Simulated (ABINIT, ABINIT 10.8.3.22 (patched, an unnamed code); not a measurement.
# Quasiparticle gap of LiHF2 (R-3m) in ABINIT

How does a plane-wave GW calculation on LiHF2 (R-3m) run from the first input to the gap?

Method: LDA and many-body steps on it, plane waves, in ABINIT 10.8.3.22 (patched build).

## Step 1: Starting point

Symmetry: R-3m, No. 166, trigonal system. The conventional cell has a = 2.934 Å, b = 2.934 Å, c = 13.100 Å, α = 90.00°, β = 90.00°, γ = 120.00°. Li has 6 F at 1.99 Å nearest. Nearest to H lie 2 F at 1.14 Å. Nearest to F lie 1 H at 1.14 Å and 3 Li at 1.99 Å. Farther neighbours and most contacts between anions are not listed.

Structure file:

```cif
data_structure
_symmetry_space_group_name_H-M 'P 1'
_symmetry_Int_Tables_number 1
_cell_length_a 4.6837
_cell_length_b 4.6837
_cell_length_c 4.6837
_cell_angle_alpha 36.505
_cell_angle_beta 36.505
_cell_angle_gamma 36.505
_cell_volume 32.55
loop_
_atom_site_label
_atom_site_type_symbol
_atom_site_fract_x
_atom_site_fract_y
_atom_site_fract_z
_atom_site_occupancy
Li1 Li 0.00000 0.00000 0.00000 1
H2 H 0.50000 0.50000 0.50000 1
F3 F 0.41330 0.41330 0.41330 1
F4 F 0.58670 0.58670 0.58670 1
```

The cell and positions are those that the Materials Project relaxed with its own functionals (PBE, PBE+U or r2SCAN), kept fixed.

## Step 2: Ground state

This step: ABINIT 10.8.3.22 (patched build); DFT, LDA, plane waves, norm-conserving pseudopotentials.

The ground-state density comes first.

The input, run.abi:

```
acell 3*1.0 Angstrom
rprim 
  1.466983587415 0.846963369091 4.366688724100
  -1.466983587415 0.846963369091 4.366688724100
  0.000000000000 -1.693926738182 4.366688724100
ntypat 3
znucl 3 1 9
natom 4
typat 1 2 3 3
xred 
  0.000000000000 0.000000000000 0.000000000000
  0.500000000000 0.500000000000 0.500000000000
  0.413301880000 0.413301880000 0.413301880000
  0.586698120000 0.586698120000 0.586698120000
pp_dirpath "pseudos"
pseudos "Li.upf, H.upf, F.upf"
ecut 36
ngkpt 8 8 8
nshiftk 1
shiftk 0 0 0
kptopt 1
chksymbreak 0
nband 15
occopt 1
tolvrs 1e-10
nstep 60
prtwf 0
optforces 0
optstress 0
indata_prefix "in"
outdata_prefix "out"
tmpdata_prefix "tmp"
```

Command:

```bash
$ abinit run.abi > log
```

Numbers of over 12 decimals in the logs are rounded to 6 here.

The log of the run:

```text
.Version 10.8.3.22 of ABINIT. v10.8.2 released Aug 2026.

 Symmetries : space group R-3 m (#166); Bravais hR (rhombohedral)
================================================================================
 Values of the parameters that define the memory need of the present run
     intxc =       0    ionmov =       0      iscf =       7    lmnmax =       5
     lnmax =       5     mgfft =      48  mpssoang =       3    mqgrid =    3001
     natom =       4  nloc_mem =       1    nspden =       1   nspinor =       1
    nsppol =       1      nsym =      12    n1xccc =    2501    ntypat =       3
    occopt =       1   xclevel =       1
-    mband =          15        mffmem =           1         mkmem =          65
       mpw =        2295          nfft =      110592          nkpt =          65
================================================================================
  Rough estimation (10% accuracy) of disk space for files :
================================================================================

--------------------------------------------------------------------------------
------------- Echo of variables that govern the present computation ------------
--------------------------------------------------------------------------------
 -outvars: echo values of preprocessed input variables --------
            acell      1.8897261259E+00  1.8897261259E+00  1.8897261259E+00 Bohr

      chksymbreak           0
             ecut      3.60000000E+01 Hartree
-          fftalg         112

              ixc       -1012
              kpt      0.00000000E+00  0.00000000E+00  0.00000000E+00
                       1.25000000E-01  0.00000000E+00  0.00000000E+00
                       2.50000000E-01  0.00000000E+00  0.00000000E+00
                       3.75000000E-01  0.00000000E+00  0.00000000E+00
                       5.00000000E-01  0.00000000E+00  0.00000000E+00
                       1.25000000E-01  1.25000000E-01  0.00000000E+00
                       2.50000000E-01  1.25000000E-01  0.00000000E+00
                       3.75000000E-01  1.25000000E-01  0.00000000E+00
                       5.00000000E-01  1.25000000E-01  0.00000000E+00
   [... 39 further rows ...]
                       5.00000000E-01  2.50000000E-01  2.50000000E-01
                      -3.75000000E-01  2.50000000E-01  2.50000000E-01
                       outvar_i_n : Printing only first  50 k-points.
         kptrlatt        8    0    0      0    8    0      0    0    8
          kptrlen      4.43551554E+01
P           mkmem          65
            natom           4
            nband          15
            ngfft          48      48      48
             nkpt          65
            nstep          60
             nsym          12
           ntypat           3
              occ      2.000000  2.000000  2.000000  2.000000  2.000000  2.000000
                       2.000000  2.000000  2.000000  0.000000  0.000000  0.000000
[...]
optforces           0
        optstress           0
            prtwf           0
            rprim      1.4669835874E+00  8.4696336909E-01  4.3666887241E+00
[...]
spgroup         166

           tolvrs      1.00000000E-10

             xred      0.0000000000E+00  0.0000000000E+00  0.0000000000E+00
[...]
znucl        3.00000    1.00000    9.00000

================================================================================

 chkinp: Checking input parameters for consistency.

================================================================================
== DATASET  1 ==================================================================
-   mpi_nproc: 1, omp_nthreads: -1 (-1 if OMP is not activated)

--- !DatasetInfo
iteration_state: {dtset: 1, }
dimensions: {natom: 4, nkpt: 65, mband: 15, nsppol: 1, nspinor: 1, nspden: 1, mpw: 2295, }
cutoff_energies: {ecut:  36.0, pawecutdg:  -1.0, }
electrons: {nelect:   1.80000000E+01, charge:   0.00000000E+00, occopt:   1.00000000E+00, tsmear:   1.00000000E-02, }

 Real(R)+Recip(G) space primitive vectors, cartesian coordinates (Bohr,Bohr^-1):
 R(1)=  2.7721972  1.6005288  8.2518458  G(1)=  0.1803623  0.1041323  0.0403950
 R(2)= -2.7721972  1.6005288  8.2518458  G(2)= -0.1803623  0.1041323  0.0403950
 R(3)=  0.0000000 -3.2010576  8.2518458  G(3)=  0.0000000 -0.2082645  0.0403950
 Unit cell volume ucvol=  2.1967972E+02 bohr^3
 Angles (23,13,12)=  3.65053538E+01  3.65053538E+01  3.65053538E+01 degrees

 getcut: wavevector=  0.0000  0.0000  0.0000  ngfft=  48  48  48
         ecut(hartree)=     36.000   => boxcut(ratio)=   2.00844

--- Pseudopotential description ------------------------------------------------
- Li Generated using ONCVPSP code by D. R. Hamann
-  3.00000   3.00000  180309                  znucl, zion, pspdat
12 -1012 1 -1 1944                            pspcod,pspxc,lmax,lloc,mmax
     nproj     2     2     0
  pspatm : epsatm=    2.61415252
         --- l  ekb(1:nproj) -->
[...]
pspatm: atomic psp has been read  and splines computed

- H Generated using ONCVPSP code by D. R. Hamann
-  1.00000   1.00000  180309                  znucl, zion, pspdat
12 -1012 1 -1 1180                            pspcod,pspxc,lmax,lloc,mmax
     nproj     2     1     0
  pspatm : epsatm=    0.35439867
         --- l  ekb(1:nproj) -->
[...]
1   -0.275071
 pspatm: atomic psp has been read  and splines computed

- F Generated using ONCVPSP code by D. R. Hamann
-  9.00000   7.00000  201202                  znucl, zion, pspdat
12 -1012 2 -1 824                             pspcod,pspxc,lmax,lloc,mmax
     nproj     2     2     1
  pspatm : epsatm=    4.94580260
         --- l  ekb(1:nproj) -->
[...]
2   -2.364936
 pspatm: atomic psp has been read  and splines computed

   2.31482815E+02                                ecore*ucvol(ha*bohr**3)
--------------------------------------------------------------------------------

_setup2: Arith. and geom. avg. npw (full set) are    2266.322    2266.297

================================================================================

--- !BeginCycle
iteration_state: {dtset: 1, }
solver: {iscf: 7, nstep: 60, nline: 4, wfoptalg: 0, }
tolerances: {tolvrs: 1.00E-10, }

     iter   Etot(hartree)      deltaE(h)  residm     vres2
 ETOT  1  -56.940477009742    -5.694E+01 6.753E-02 5.208E+02
 ETOT  2  -56.976643871723    -3.617E-02 1.106E-02 2.476E+02
 ETOT  3  -57.023454487339    -4.681E-02 7.004E-03 1.474E+01
 ETOT  4  -57.024521615170    -1.067E-03 1.451E-03 3.646E-01
 ETOT  5  -57.024530199311    -8.584E-06 1.285E-03 5.086E-03
 ETOT  6  -57.024530616473    -4.172E-07 4.249E-04 7.104E-05
 ETOT  7  -57.024530622123    -5.650E-09 2.788E-04 1.675E-06
 ETOT  8  -57.024530622181    -5.791E-11 2.917E-04 8.737E-08
 ETOT  9  -57.024530622187    -6.551E-12 1.363E-04 1.979E-10
 ETOT 10  -57.024530622183     4.249E-12 9.746E-05 5.782E-12

 At SCF step   10       vres2   =  5.78E-12 < tolvrs=  1.00E-10 =>converged.

--- !ResultsGS
iteration_state: {dtset: 1, }
comment   : Summary of ground state results
lattice_vectors:
- [  2.7721972,   1.6005288,   8.2518458, ]
- [ -2.7721972,   1.6005288,   8.2518458, ]
- [  0.0000000,  -3.2010576,   8.2518458, ]
lattice_lengths: [   8.85097,    8.85097,    8.85097, ]
lattice_angles: [ 36.505,  36.505,  36.505, ] # degrees, (23, 13, 12)
lattice_volume:   2.1967972E+02
convergence: {deltae:  4.249E-12, res2:  5.782E-12, residm:  9.746E-05, diffor:  0.000E+00, }
etotal    :  -5.70245306E+01
entropy   :   0.00000000E+00
fermie    :  -1.01567084E-01
cartesian_stress_tensor: null
pressure_GPa: null
xred      :
- [  0.0000E+00,   0.0000E+00,   0.0000E+00, Li]
- [  5.0000E-01,   5.0000E-01,   5.0000E-01,  H]
- [  4.1330E-01,   4.1330E-01,   4.1330E-01,  F]
- [  5.8670E-01,   5.8670E-01,   5.8670E-01,  F]
cartesian_forces: null
force_length_stats: {min: null, max: null, mean: null, }

 Integrated electronic density in atomic spheres:
 ------------------------------------------------
 Atom  Sphere_radius  Integrated_density
[...]
4        2.00000          7.13239237
================================================================================

 ----iterations are completed or convergence reached----

 Mean square residual over all n,k,spin=   32.743E-08; max=  97.459E-06
 reduced coordinates (array xred) for    4 atoms
       0.000000000000      0.000000000000      0.000000000000
       0.500000000000      0.500000000000      0.500000000000
       0.413301880000      0.413301880000      0.413301880000
       0.586698120000      0.586698120000      0.586698120000
 rms dE/dt=  0.0000E+00; max dE/dt=  0.0000E+00; dE/dt below (all hartree)
    1       0.000000000000      0.000000000000      0.000000000000
    2       0.000000000000      0.000000000000      0.000000000000
    3       0.000000000000      0.000000000000      0.000000000000
    4       0.000000000000      0.000000000000      0.000000000000

 cartesian coordinates (angstrom) at end:
    1      0.000000     0.000000     0.000000
    2     -0.000000    -0.000000     6.550033
    3     -0.000000     0.000000     5.414282
    4     -0.000000     0.000000     7.685784
 length scales=  1.889726125908  1.889726125908  1.889726125908 bohr
              =  1.000000000000  1.000000000000  1.000000000000 angstroms
 prteigrs : about to open file out_EIG
 Fermi (or HOMO) energy (hartree) =  -0.10157   Average Vxc (hartree)=  -0.36686
 Eigenvalues (hartree) for nkpt=  65  k points:
 kpt#   1, nband= 15, wtk=  0.00195, kpt=  0.0000  0.0000  0.0000 (reduced coord)
  -1.54511   -0.86242   -0.80642   -0.31406   -0.11654   -0.11654   -0.11380   -0.10904
  -0.10904    0.19618    0.36890    0.51640    0.58138    0.63051    0.63051
 prteigrs : prtvol=0 or 1, do not print more k-points.

--- !EnergyTerms
iteration_state     : {dtset: 1, }
comment             : Components of total free energy in Hartree
kinetic             :  3.80916663956128E+01
hartree             :  1.74391764004877E+01
xc                  : -1.28042548776419E+01
Ewald energy        : -3.43368924625238E+01
psp_core            :  1.05372864235170E+00
local_psp           : -5.64306308917524E+01
non_local_psp       : -1.00373238287172E+01
total_energy        : -5.70245306221831E+01
total_energy_eV     : -1.55171652825600E+03
band_energy         : -8.39545649691816E+00

== END DATASET(S) ==============================================================
================================================================================

 -outvars: echo values of variables after computation  --------
           etotal     -5.7024530622E+01
            nband          15
             nkpt          65
          spgroup         166
 [... the other variables as echoed above ...]

 Calculation completed.
```

It took 1.8 min on 1 MPI rank of Arm Neoverse V1, shared host; peak memory 0.11 GiB.

Numbers from this step:

- total energy: -1551.7165 eV
- gap: 8.102 eV
- k of the valence top: 0.5, 0.5, 0.5
- k of the conduction bottom: 0, 0, 0
- least direct gap: 8.305 eV

The gap is indirect, with the least direct gap 0.20 eV higher.

(Continued in part 2 of 3.)

[Paths, hosts, dates, memory and timing lines, banners, echoed tables and standing remarks are left out of the program output.]

[Logs are printed without paths, hosts, clocks, repeated set-up lines and the standing remarks that a program may print on its own settings, such as how far it seeks lower states.]

[Runs of the session that timed out or met a known fault of the program may be left out.]

[Hosts, paths, dates, database ids (printed as entryN), source tags and the programs' standing remarks are cut or masked in the printed files.]

[G0W0 gaps are taken among the corrected bands and points alone; a level outside them can change the order at an edge.]

[Where the unnamed code stands beside ABINIT at settings called matched, ABINIT's density can come from a denser mesh and the files from another edition; pairs whose starting gaps differed by over 0.03 eV were left out, so agreement reads better than it is.]
